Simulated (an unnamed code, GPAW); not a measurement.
# Dielectric function and optical constants of SiSO (model structure), part 2 of 2

Wanted: where SiSO (model structure) starts to absorb, how strongly, and its refractive index. The cell was made here by substitution or stacking, whether or not such a phase is known. It was built so: All C replaced by Si in the R3m structure of CSO. The cell is first relaxed with the unnamed code.

GPAW 26.7.0; DFT, RPBE, plane-wave PAW (GPAW data sets), scalar-relativistic, RPA, optical limit.

So far: The structure; Relaxation.

## 3. Ground state

The self-consistent density comes first; it also tells whether there is a gap, which decides the occupations and the need for a Drude term.

This step: DFT, RPBE, plane-wave PAW (GPAW data sets), scalar-relativistic, ground state (GPAW 26.7.0).

gs.py reads:

```python
from ase import Atoms
from ase.dft.bandgap import bandgap
from gpaw import GPAW, PW, FermiDirac

atoms = Atoms(['S', 'Si', 'O'],
              cell=[[3.556205101411, 2.053175972574, 2.418460375083],
                    [-3.556205101411, 2.053175972574, 2.418460375083],
                    [0.000000000000, -4.106351945206, 2.418460375033]],
              scaled_positions=[[0.527758711600, 0.527758711600, 0.527758711600],
                                [0.795634639600, 0.795634639600, 0.795634639600],
                                [0.006806648800, 0.006806648800, 0.006806648800]],
              pbc=[True, True, True])
atoms.calc = GPAW(mode=PW(450), xc='RPBE', kpts={'size': (5, 5, 5), 'gamma': True},
                  occupations=FermiDirac(0.05), maxiter=150, txt='gs.txt')
print('energy (eV)', atoms.get_potential_energy())
print('Fermi level (eV)', atoms.calc.get_fermi_level())
print('valence electrons', atoms.calc.get_number_of_electrons())
print('gap (eV)', bandgap(atoms.calc, output=None)[0])
print('direct gap (eV)', bandgap(atoms.calc, direct=True, output=None)[0])
atoms.calc.write('gs.gpw')
```

Launch:

```
> OMP_NUM_THREADS=1 python gs.py
```

Numbers of over 12 decimals in the logs are rounded to 6 here.

The program printed:

```text
__  _  _
 | _ |_)|_||  |
 |__||  | ||/\| - 26.7.0

Versions:
  Python: 3.12.14
  ASE:    3.29.0
  Numpy:  2.5.5
  Scipy:  1.18.1
  Libxc:  7.0.0

Input parameters:
  mode=PW(ecut=450.000000),
  kpts=MonkhorstPack(size=(5, 5, 5), gamma=True),
  maxiter=150,
  occupations=Occupations(name='fermi-dirac', width=0.05, fixmagmom=False),
  xc=XC(name='RPBE')

Diagonalizing LCAO Hamiltonian
Converting LCAO to pw mode

       Si

       S

       O

Atoms  # Å, Bohr magnetons
|   | symbol |        x |         y |        z |    initial magnetic moments |
| 0 |      S | 0.000000 | -0.000000 | 3.829091 | ( 0.0000,  0.0000,  0.0000) |
| 1 |     Si | 0.000000 | -0.000000 | 5.772633 | ( 0.0000,  0.0000,  0.0000) |
| 2 |      O | 0.000000 | -0.000000 | 0.049385 | ( 0.0000,  0.0000,  0.0000) |

Unit cell  # Å
| periodic |         x |         y |        z |  lengths |    angles |
|      yes |  3.556205 |  2.053176 | 2.418460 | 4.765614 | 96.528301 |
|      yes | -3.556205 |  2.053176 | 2.418460 | 4.765614 | 96.528301 |
|      yes |  0.000000 | -4.106352 | 2.418460 | 4.765614 | 96.528301 |

Number of symmetries: 6
Symmetry operations  # r_c * U_cc + t_c -> r_c
|   | kind |            matrix            |
| 0 |  E   |  1, 0, 0,  0, 1, 0,  0, 0, 1 |
| 1 |  σ   |  1, 0, 0,  0, 0, 1,  0, 1, 0 |
| 2 |  σ   |  0, 1, 0,  1, 0, 0,  0, 0, 1 |
| 3 |  C3  |  0, 1, 0,  0, 0, 1,  1, 0, 0 |
| 4 |  C3  |  0, 0, 1,  1, 0, 0,  0, 1, 0 |
| 5 |  σ   |  0, 0, 1,  0, 1, 0,  1, 0, 0 |

BZ-sampling:
  Number of BZ points: 125
  Number of IBZ points: 19

  Monkhorst-Pack size: [5, 5, 5]
  Monkhorst-Pack shift: [0, 0, 0]

K-points  # in reciprocal-cell coordinates
|     |                                coordinates |     weight |
|   0 | (  0.00000000,   0.00000000,   0.00000000) | 0.00800000 |
|   1 | (  0.20000000,   0.00000000,  -0.20000000) | 0.04800000 |
|   2 | (  0.20000000,   0.00000000,   0.00000000) | 0.04800000 |
|   3 | (  0.20000000,   0.20000000,  -0.20000000) | 0.04800000 |
|   4 | (  0.20000000,   0.20000000,   0.00000000) | 0.04800000 |
|   5 | (  0.20000000,   0.20000000,   0.20000000) | 0.01600000 |
|   6 | (  0.40000000,  -0.20000000,  -0.20000000) | 0.04800000 |
|   7 | (  0.40000000,   0.00000000,  -0.40000000) | 0.04800000 |
|   8 | (  0.40000000,   0.00000000,  -0.20000000) | 0.09600000 |
|   9 | (  0.40000000,   0.00000000,   0.00000000) | 0.04800000 |
| ... |                                            |            |
|  18 | (  0.40000000,   0.40000000,   0.40000000) | 0.01600000 |

Plane wave coefficients: 2321
Cutoff: 450.000000 eV

Spin-components: 1 (collinear spins)
Bands:           12
Projectors:      15
Spin-degeneracy: 2
Datatype:        complex128

Parallelization:
  kpt:    1
  domain: 1
  band:   1

Density:
  Valence electrons: 16.0
  Components: 1
  Grid points: [24 24 24]
  Charge: 0.0  # |e|

Potential:
  Grid points: [24 24 24]

species:
  S:
    name:    Sulfur
    id:
    Z:       16.0
    valence: 6
    core:    10
    charge:  0.0  # [|e|]
    compensation charges:
      type: gauss
      rc: 0.24  # [Å]
      lmax: 2
    cutoffs:
      filter: 1.77  # [Å]
      core: 1.66  # [Å]
    projectors
    | kind |    occ | energy [eV] | rcut [Å] |
    |   3s |  2.000 |     -17.247 |    0.974 |
    |   3p |  4.000 |      -6.991 |    0.979 |
    |    s |        |       9.964 |    0.974 |
    |    p |        |      20.220 |    0.979 |
    |    d |        |       0.000 |    0.900 |

    Using partial waves for S as LCAO basis

  Si:
    name:    Silicon
    id:
    Z:       14.0
    valence: 4
    core:    10
    charge:  0.0  # [|e|]
    compensation charges:
      type: gauss
      rc: 0.33  # [Å]
      lmax: 2
    cutoffs:
      filter: 1.86  # [Å]
      core: 2.06  # [Å]
    projectors
    | kind |    occ | energy [eV] | rcut [Å] |
    |   3s |  2.000 |     -10.793 |    1.058 |
    |   3p |  2.000 |      -4.075 |    1.058 |
    |    s |        |      16.418 |    1.058 |
    |    p |        |      23.136 |    1.058 |
    |    d |        |       0.000 |    1.058 |

    Using partial waves for Si as LCAO basis

  O:
    name:    Oxygen
    id:
    Z:       8.0
    valence: 6
    core:    2
    charge:  0.0  # [|e|]
    compensation charges:
      type: gauss
      rc: 0.21  # [Å]
      lmax: 2
    cutoffs:
      filter: 1.17  # [Å]
      core: 0.83  # [Å]
    projectors
    | kind |    occ | energy [eV] | rcut [Å] |
    |   2s |  2.000 |     -24.041 |    0.688 |
    |   2p |  4.000 |      -8.984 |    0.598 |
    |    s |        |       3.170 |    0.688 |
    |    p |        |      18.228 |    0.598 |
    |    d |        |       0.000 |    0.619 |

    Using partial waves for O as LCAO basis

Reference energy: -20794.115994  # eV

eigensolver:
  PPCG
  Converge bands: occupied
  niter=2

density mixing:
  MSR1-Mixer
  Pratt-step length: 0.05
  Maximum mixing coefficient: 0.75
  Old densities: 10
  SVD Regularization: 0.005
  Good broyden scale: 1.0
  Trust region scale: 1.0
  Backstep threshold: 4.0
  History deletion threshold: 6.0
  Fourier metric: weight=20.0, sigma=0.015

occupation numbers:
  Fermi-Dirac:
    width: 0.0500  # eV

poisson solver:
  ecut: 3600.000000  # eV

xc functional:
  name: RPBE with 2 nearest neighbor stencil

convergence criteria:
- Maximum [total energy] change in last 3 cyles: 0.0005 eV / valence electron
- Maximum integral of absolute [dens]ity change: 0.0001 electrons / valence electron
- Maximum integral of absolute [eigenst]ate change: 4e-08 eV^2 / valence electron
maximum number of iterations: 150

SCF iterations
|iter     |      energy | eigst |  dens |
|iter:   1||  -16.801049 | +0.11 |       |
|iter:   2||  -16.141938 | -1.46 | -0.72 |
|iter:   3||  -14.544192 | -1.01 | -0.77 |
|iter:   4||  -14.490051 | -1.91 | -1.26 |
|iter:   5||  -14.462556 | -2.48 | -1.47 |
|iter:   6||  -14.461207 | -3.51 | -1.84 |
|iter:   7||  -14.461286c| -4.47 | -2.50 |
|iter:   8||  -14.461331c| -5.10 | -2.91 |
|iter:   9||  -14.461327c| -6.25 | -3.47 |
|iter:  10||  -14.461327c| -7.56c| -4.24c|

Converged in 10 steps
Energy contributions relative to reference atoms: (reference = -20794.115994)

Energy contributions:
  Kinetic:          14.859934
  Coulomb:         -14.882227
  Zero:              0.022272
  External:          0.000000
  Xc:              -14.461306
  Entropy:          -0.000000
  Spinorbit:         0.000000
  ----------------------------
  Free energy:     -14.461327
  Extrapolated:    -14.461327

dipole moment: (0.000000, 0.000000, -15.558799)  # |e|*Ang

Fermi level: -1.381
Eigenvalues  # (at kpt = [0.000, 0.000, 0.000])
| band index |      eig [eV] | occ [0-2] |
|          0 |       -19.686 |     2.000 |
|          1 |       -13.892 |     2.000 |
|          2 |        -6.858 |     2.000 |
|          3 |        -4.585 |     2.000 |
|          4 |        -3.863 |     2.000 |
|          5 |        -3.863 |     2.000 |
|          6 |        -2.710 |     2.000 |
|          7 |        -2.710 |     2.000 |
|          8 |         0.049 |     0.000 |
|          9 |         2.019 |     0.000 |
|         10 |         2.019 |     0.000 |
|         11 |         5.933 |     0.000 |

Gap: 2.679 eV
Transition (v -> c):
  (s=0, k=9, n=7, [0.40, 0.00, 0.00]) -> (s=0, k=0, n=8, [0.00, 0.00, 0.00])
Direct/indirect transitions are different
Direct gap: 2.759 eV
Transition at: (s=0, k=0, n=7, [0.00, 0.00, 0.00])

--- standard output ---
energy (eV) -14.461327
Fermi level (eV) -1.381281
valence electrons 16.0
gap (eV) 2.679367
direct gap (eV) 2.758766
```

Numbers from this step:

| Property | Result |
| --- | --- |
| energy | -14.46 eV |
| Fermi energy | -1.381 eV |
| gap on the k-mesh | 2.679 eV |
| direct gap on the mesh | 2.759 eV |
| electrons | 16 |

There is a gap, 2.68 eV on this mesh (points off the mesh can give less), so no carriers' term is needed.

## 4. Bands for the response

At the fixed density, many empty bands are solved on the mesh of the response, since the spectrum sums over them.

This step: DFT, RPBE, plane-wave PAW (GPAW data sets), scalar-relativistic, bands at fixed density (GPAW 26.7.0).

nscf.py reads:

```python
from ase.dft.bandgap import bandgap
from gpaw import GPAW, FermiDirac

calc = GPAW('gs.gpw').fixed_density(kpts={'size': (8, 8, 8), 'gamma': True}, nbands=64, convergence={'bands': 58},
                                    occupations=FermiDirac(0.001), txt='nscf.txt')
print('gap (eV)', bandgap(calc, output=None)[0])
print('direct gap (eV)', bandgap(calc, direct=True, output=None)[0])
print('top band over the Fermi level (eV)', min(calc.get_eigenvalues(kpt=k)[57] for k in range(len(calc.get_ibz_k_points()))) - calc.get_fermi_level())
calc.write('full.gpw', mode='all')
```

Launch:

```
> OMP_NUM_THREADS=1 python nscf.py
```

The program printed:

```text
Diagonalizing LCAO Hamiltonian
Converting LCAO to pw mode
convergence criteria:
- Maximum integral of absolute [eigenst]ate change: 4e-08 eV^2 / valence electron
maximum number of iterations: 150

SCF iterations
|iter     |      energy | eigst |  dens |
|iter:   1||             | +3.92 |       |
|iter:   2||             | +2.67 |       |
|iter:   3||             | +1.55 |       |
|iter:   4||             | +0.14 |       |
|iter:   5||             | -0.94 |       |
|iter:   6||             | -1.99 |       |
|iter:   7||             | -2.76 |       |
|iter:   8||             | -3.74 |       |
|iter:   9||             | -4.48 |       |
|iter:  10||             | -5.43 |       |
|iter:  11||             | -6.15 |       |
|iter:  12||             | -6.70 |       |
|iter:  13||             | -7.11 |       |
|iter:  14||             | -7.40 |       |
|iter:  15||             | -7.66c|       |
SCF steps: 15
  __  _  _
 | _ |_)|_||  |
 |__||  | ||/\| - 26.7.0

Versions:
  Python: 3.12.14
  ASE:    3.29.0
  Numpy:  2.5.5
  Scipy:  1.18.1
  Libxc:  7.0.0

Input parameters:
  mode=PW(ecut=450.000000),
  convergence={'bands': 58},
  gpts=array([24, 24, 24]),
  kpts=MonkhorstPack(size=(8, 8, 8), gamma=True),
  maxiter=150,
  nbands=64,
  occupations=Occupations(name='fermi-dirac', width=0.001, fixmagmom=False),
  parallel={},
  xc=XC(name='RPBE')

--- standard output ---
gap (eV) 2.670404
direct gap (eV) 2.758766
top band over the Fermi level (eV) 33.172408
```

This step gave:

```
gap on the k-mesh : 2.670 eV
```

## 5. Dielectric function, RPA

Local fields let the induced charge screen the field inside the cell, which as a rule lowers ε, most along directions where the density is uneven.

This step: DFT, RPBE, plane-wave PAW (GPAW data sets), scalar-relativistic, RPA, optical limit (GPAW 26.7.0).

df.py reads:

```python
from gpaw.response.df import DielectricFunction

df = DielectricFunction('full.gpw', frequencies={'type': 'nonlinear', 'domega0': 0.03, 'omega2': 8},
                        ecut=50,
                        eta=0.05,
                        nbands=58,
                        txt='df.txt')
for direction in ['x', 'z']:
    df.get_dielectric_function(xc='RPA', direction=direction, filename=f'df_{direction}.csv')
```

Launch:

```
> OMP_NUM_THREADS=1 python df.py
```

The program printed:

```text
Using integrator: PointIntegrator
NonLinearFrequencyDescriptor(from 0.000 to 53.065 eV, 473 points)
Nonperiodic BCs:  [False False False]
Using integrator: PointIntegrator
NonLinearFrequencyDescriptor(from 0.000 to 53.065 eV, 473 points)
Nonperiodic BCs:  [False False False]

Calculating chi0 body with:
    Ground state adapter containing:
    Number of spins: 1
    Number of kpoints: 512
    Number of irreducible kpoints: 65
    Number of completely occupied states: 8
    Number of partially occupied states: 8

    Linear response parametrization:
    q_c: [0.0, 0.0, 0.0]
    Number of frequency points: 473
    Planewave cutoff: 50.0
    Number of bands: 58
    Number of planewaves: 87
    Broadening (eta): 0.05

Integrating chi0 body.

Symmetries of q_c:
    Direct symmetries (Uq -> q): 6
    Indirect symmetries (TUq -> q): 6
In total 12 allowed symmetries.

65 groups of equivalent kpoints. 87.3046875% reduction.

Integral kind: spectral function

Calculating chi0 optical extensions with:
    Ground state adapter containing:
    Number of spins: 1
    Number of kpoints: 512
    Number of irreducible kpoints: 65
    Number of completely occupied states: 8
    Number of partially occupied states: 8

    Linear response parametrization:
    Number of frequency points: 473
    Planewave cutoff: 50.0
    Number of bands: 58
    Number of planewaves: 87
    Broadening (eta): 0.05
Integrating chi0 head and wings.

Symmetries of q_c:
    Direct symmetries (Uq -> q): 6
    Indirect symmetries (TUq -> q): 6
In total 12 allowed symmetries.

65 groups of equivalent kpoints. 87.3046875% reduction.

Integral kind: spectral function wings
```

Numbers from this step:

```
electronic dielectric constant ε∞, mean over x, y and z (by symmetry where fewer were run) : 2.186
centre of weight of the strongest loss peak in the window                                  : 18.70 eV
```

Some rows of df_x.csv (energy; Re and Im without local fields; Re and Im with them):

```text
0.000000, 2.409707, 0.000000, 1.979794, -0.000000
0.651243, 2.425691, 0.002518, 1.991194, 0.001800
1.347938, 2.484590, 0.006264, 2.033589, 0.004540
2.095014, 2.634496, 0.015706, 2.143863, 0.011706
2.898142, 3.199270, 0.454130, 2.577351, 0.343343
3.763875, 2.485354, 1.630309, 2.045498, 1.472851
4.699832, 2.980388, 0.909968, 2.263656, 0.481761
5.714917, 1.309240, 0.539831, 1.189476, 0.575927
6.819608, 2.524805, 0.238966, 1.701440, 0.069841
8.026317, 3.836622, 0.374575, 2.283542, 0.183323
9.349861, 1.850967, 4.608243, 2.362290, 1.004116
10.808071, 0.046721, 1.670345, 1.461413, 1.752317
12.422601, 0.572197, 1.116767, 0.919254, 0.907390
14.220012, 0.347858, 0.964926, 0.898731, 0.758124
16.233242, 0.273705, 0.666028, 0.919088, 0.720617
18.503643, 0.462101, 0.315608, 0.780743, 0.593975
21.083856, 0.630876, 0.144066, 0.647560, 0.306619
24.041937, 0.725393, 0.134468, 0.757997, 0.233248
27.467452, 0.773138, 0.093893, 0.754588, 0.145655
```

The Im ε has structure finer than the step of the table below, so its rows give means over 1 eV, whole bins alone (the curve runs from 0 to 29.9 eV). Peaks (eV: height): E ∥ x 3.8: 1.50, 5.0: 1.62, 9.9: 1.55, 10.7: 1.82, 11.6: 1.86, 13.9: 1.02, 16.5: 0.925; E ∥ z 8.3: 32.5.

Sum at mesh points, not converged in k; values under the direct gap are tails of Lorentzian lines. Table of Im ε by photon energy; means over each step:

```csv
photon energy (eV),E ∥ x,E ∥ z
1,0.00312,0.00330
2,0.0119,0.00871
3,0.374,0.105
4,0.797,0.393
5,0.894,1.12
6,0.218,0.626
7,0.0658,1.76
8,0.251,8.76
9,0.881,1.76
10,1.35,0.599
11,1.63,1.53
12,1.21,0.813
13,0.824,0.503
14,0.864,0.577
15,0.733,0.589
16,0.795,0.346
17,0.768,0.227
18,0.554,0.213
19,0.642,0.204
20,0.464,0.214
21,0.338,0.153
22,0.293,0.135
23,0.263,0.142
24,0.232,0.152
25,0.235,0.146
26,0.181,0.105
27,0.167,0.102
28,0.137,0.0946
29,0.125,0.0811
```

The reflectivity at normal incidence has structure finer than the step of the table below, so its rows give means over 0.5 eV, whole bins alone (the curve runs from 0 to 29.9 eV). Peaks (eV: height): E ∥ x 3.76: 7.62, 5.03: 8.12, 9.82: 8.06, 10.74: 9.38, 11.79: 12.9, 13.86: 5.16, 17.07: 5.72; E ∥ z 8.64: 81.4, 12.02: 44.6.

Sum at mesh points, not converged in k. The reflectivity at normal incidence by photon energy; means over each step:

```csv
photon energy (eV),E ∥ x (%),E ∥ z (%)
0.5,2.89,5.52
1.0,2.98,5.62
1.5,3.15,5.81
2.0,3.47,6.09
2.5,4.23,6.55
3.0,5.40,7.37
3.5,6.38,8.47
4.0,3.87,7.06
4.5,3.12,9.20
5.0,6.52,12.1
5.5,2.21,8.32
6.0,0.650,7.53
6.5,1.36,11.2
7.0,1.97,17.1
7.5,2.80,19.8
8.0,4.32,28.5
8.5,5.82,72.7
9.0,5.30,70.1
9.5,6.66,55.3
10.0,7.06,35.1
10.5,7.71,5.88
11.0,8.50,15.7
11.5,9.59,23.8
12.0,7.84,38.9
12.5,4.60,16.0
13.0,4.15,9.46
13.5,3.06,6.90
14.0,4.37,6.47
14.5,3.69,6.84
15.0,2.60,6.26
15.5,3.89,11.1
16.0,3.53,7.70
16.5,4.29,5.67
17.0,5.02,4.11
17.5,3.66,2.75
18.0,2.47,2.01
18.5,2.82,2.06
19.0,3.76,1.65
19.5,4.41,1.43
20.0,3.76,1.63
20.5,2.91,1.55
21.0,2.05,1.17
21.5,2.08,1.01
22.0,1.81,0.760
22.5,1.41,0.724
23.0,1.32,0.631
23.5,1.26,0.627
24.0,0.980,0.569
24.5,1.01,0.647
25.0,1.06,0.697
25.5,1.10,0.617
26.0,0.860,0.497
26.5,0.745,0.430
27.0,0.748,0.392
27.5,0.675,0.384
28.0,0.575,0.364
28.5,0.515,0.320
29.0,0.417,0.284
29.5,0.408,0.240
```

The loss function −Im 1/ε at q → 0 has structure finer than the step of the table below, so its rows give means over 1 eV, whole bins alone (the curve runs from 0 to 29.9 eV). Peaks (eV: height): E ∥ x 11.9: 0.784, 13.0: 0.687, 14.6: 0.691, 15.8: 0.671, 17.3: 0.861, 19.6: 0.972, 21.8: 0.666; E ∥ z 10.2: 2.29, 12.5: 2.41, 15.7: 1.91.

Sum at mesh points, not converged in k; values under the direct gap are tails of Lorentzian lines. Loss function −Im 1/ε at q → 0 against energy loss; means over each step:

```csv
energy loss (eV),E ∥ x,E ∥ z
1,7.7e-4,4.7e-4
2,0.00253,0.00115
3,0.0572,0.0104
4,0.200,0.0416
5,0.263,0.0865
6,0.138,0.0697
7,0.0218,0.0492
8,0.0404,0.0576
9,0.149,0.147
10,0.235,1.14
11,0.354,0.544
12,0.593,1.33
13,0.555,1.50
14,0.530,1.17
15,0.516,1.17
16,0.574,1.53
17,0.748,0.891
18,0.650,0.543
19,0.732,0.470
20,0.872,0.460
21,0.649,0.326
22,0.567,0.249
23,0.471,0.240
24,0.396,0.246
25,0.402,0.249
26,0.322,0.174
27,0.282,0.158
28,0.226,0.144
29,0.191,0.118
```

The Im ε, E ∥ x has structure finer than the step of the table below, so its rows give means over 1 eV, whole bins alone (the curve runs from 0 to 29.9 eV). Peaks (eV: height): without local fields 3.8: 1.64, 5.0: 2.25, 9.1: 5.46; with local fields 3.8: 1.50, 5.0: 1.62, 9.9: 1.55, 10.7: 1.82, 11.6: 1.86, 13.9: 1.02, 16.5: 0.925.

Sum at mesh points, not converged in k; values under the direct gap are tails of Lorentzian lines. Im ε, E ∥ x against photon energy; means over each step:

```csv
photon energy (eV),without local fields,with local fields
1,0.00432,0.00312
2,0.0159,0.0119
3,0.484,0.374
4,0.965,0.797
5,1.22,0.894
6,0.278,0.218
7,0.222,0.0658
8,0.672,0.251
9,3.96,0.881
10,3.31,1.35
11,1.68,1.63
12,1.04,1.21
13,1.09,0.824
14,1.08,0.864
15,0.852,0.733
16,0.631,0.795
17,0.384,0.768
18,0.317,0.554
19,0.260,0.642
20,0.183,0.464
21,0.154,0.338
22,0.149,0.293
23,0.139,0.263
24,0.125,0.232
25,0.125,0.235
26,0.111,0.181
27,0.109,0.167
28,0.0984,0.137
29,0.0931,0.125
```

At chosen wavelengths:

```csv
wavelength (nm),n x,k x,R (%) x,1/α x,n z,k z,R (%) z,1/α z
1064,1.42,0.001,3.0,66 µm,1.63,0.001,5.7,71 µm
800,1.43,0.002,3.2,32 µm,1.64,0.002,5.8,37 µm
405,1.60,0.129,5.6,250 nm,1.75,0.025,7.5,1.3 µm
365,1.60,0.216,6.0,134 nm,1.79,0.085,8.1,342 nm
308,1.22,0.276,2.5,89 nm,1.64,0.118,6.1,207 nm
248,1.49,0.521,7.9,38 nm,2.03,0.346,12.7,57 nm
193,1.25,0.028,1.3,548 nm,1.94,0.089,10.3,173 nm
```

Below the direct gap, k and the depth come from the tails of the Lorentzian lines, not from transitions.

Rows near the edge hang on the gap, which this functional as a rule makes too small, and phonon-assisted absorption is left out.

## 6. Results

```yaml
electronic_dielectric_constant_eps_infinity_mean_over_x_y_and_z_by_symmetry_where_fewer_were_run_rpa: 2.19
centre_of_weight_of_the_strongest_loss_peak_in_the_window_first_axis: 18.7 eV
```

What this shows: At this level (RPBE, RPA) SiSO has a mean ε∞ = 2.19 and n = 1.41 at 1550 nm (E ∥ x). The cell shrank by 2.8 % in volume. On the mesh the gap is 2.67 eV and the least direct gap 2.76 eV, so on this mesh the band edges lie at different points. Local fields change the static value along x from 2.41 to 1.98 (-18 %). The static values by axis are 1.98 (x), 2.60 (z). Excitons and phonon-assisted transitions are missing; RPBE gaps are as a rule too small, which pulls the onset down and ε∞ up. In this version of GPAW the matrix elements of the optical limit are incomplete, which can lower ε − 1 by up to a tenth where first-row anions or d states rule, and shift it by more in d metals. The sum runs over mesh points 0.17 Å⁻¹ apart with no interpolation, so peaks are partly noise of the mesh and static values carry its error. Besides steps told in other documents, this task had 1 run with a known fault of program or setting; those not told in a step above aren't shown.

[Machine, clock and banner lines and Python warnings are left out of the logs.]

[Logs are printed without paths, hosts, clocks, repeated set-up lines and the standing remarks that a program may print on its own settings, such as how far it seeks lower states.]

[Hosts, paths, dates, database ids (printed as entryN), source tags and the programs' standing remarks are cut or masked in the printed files.]
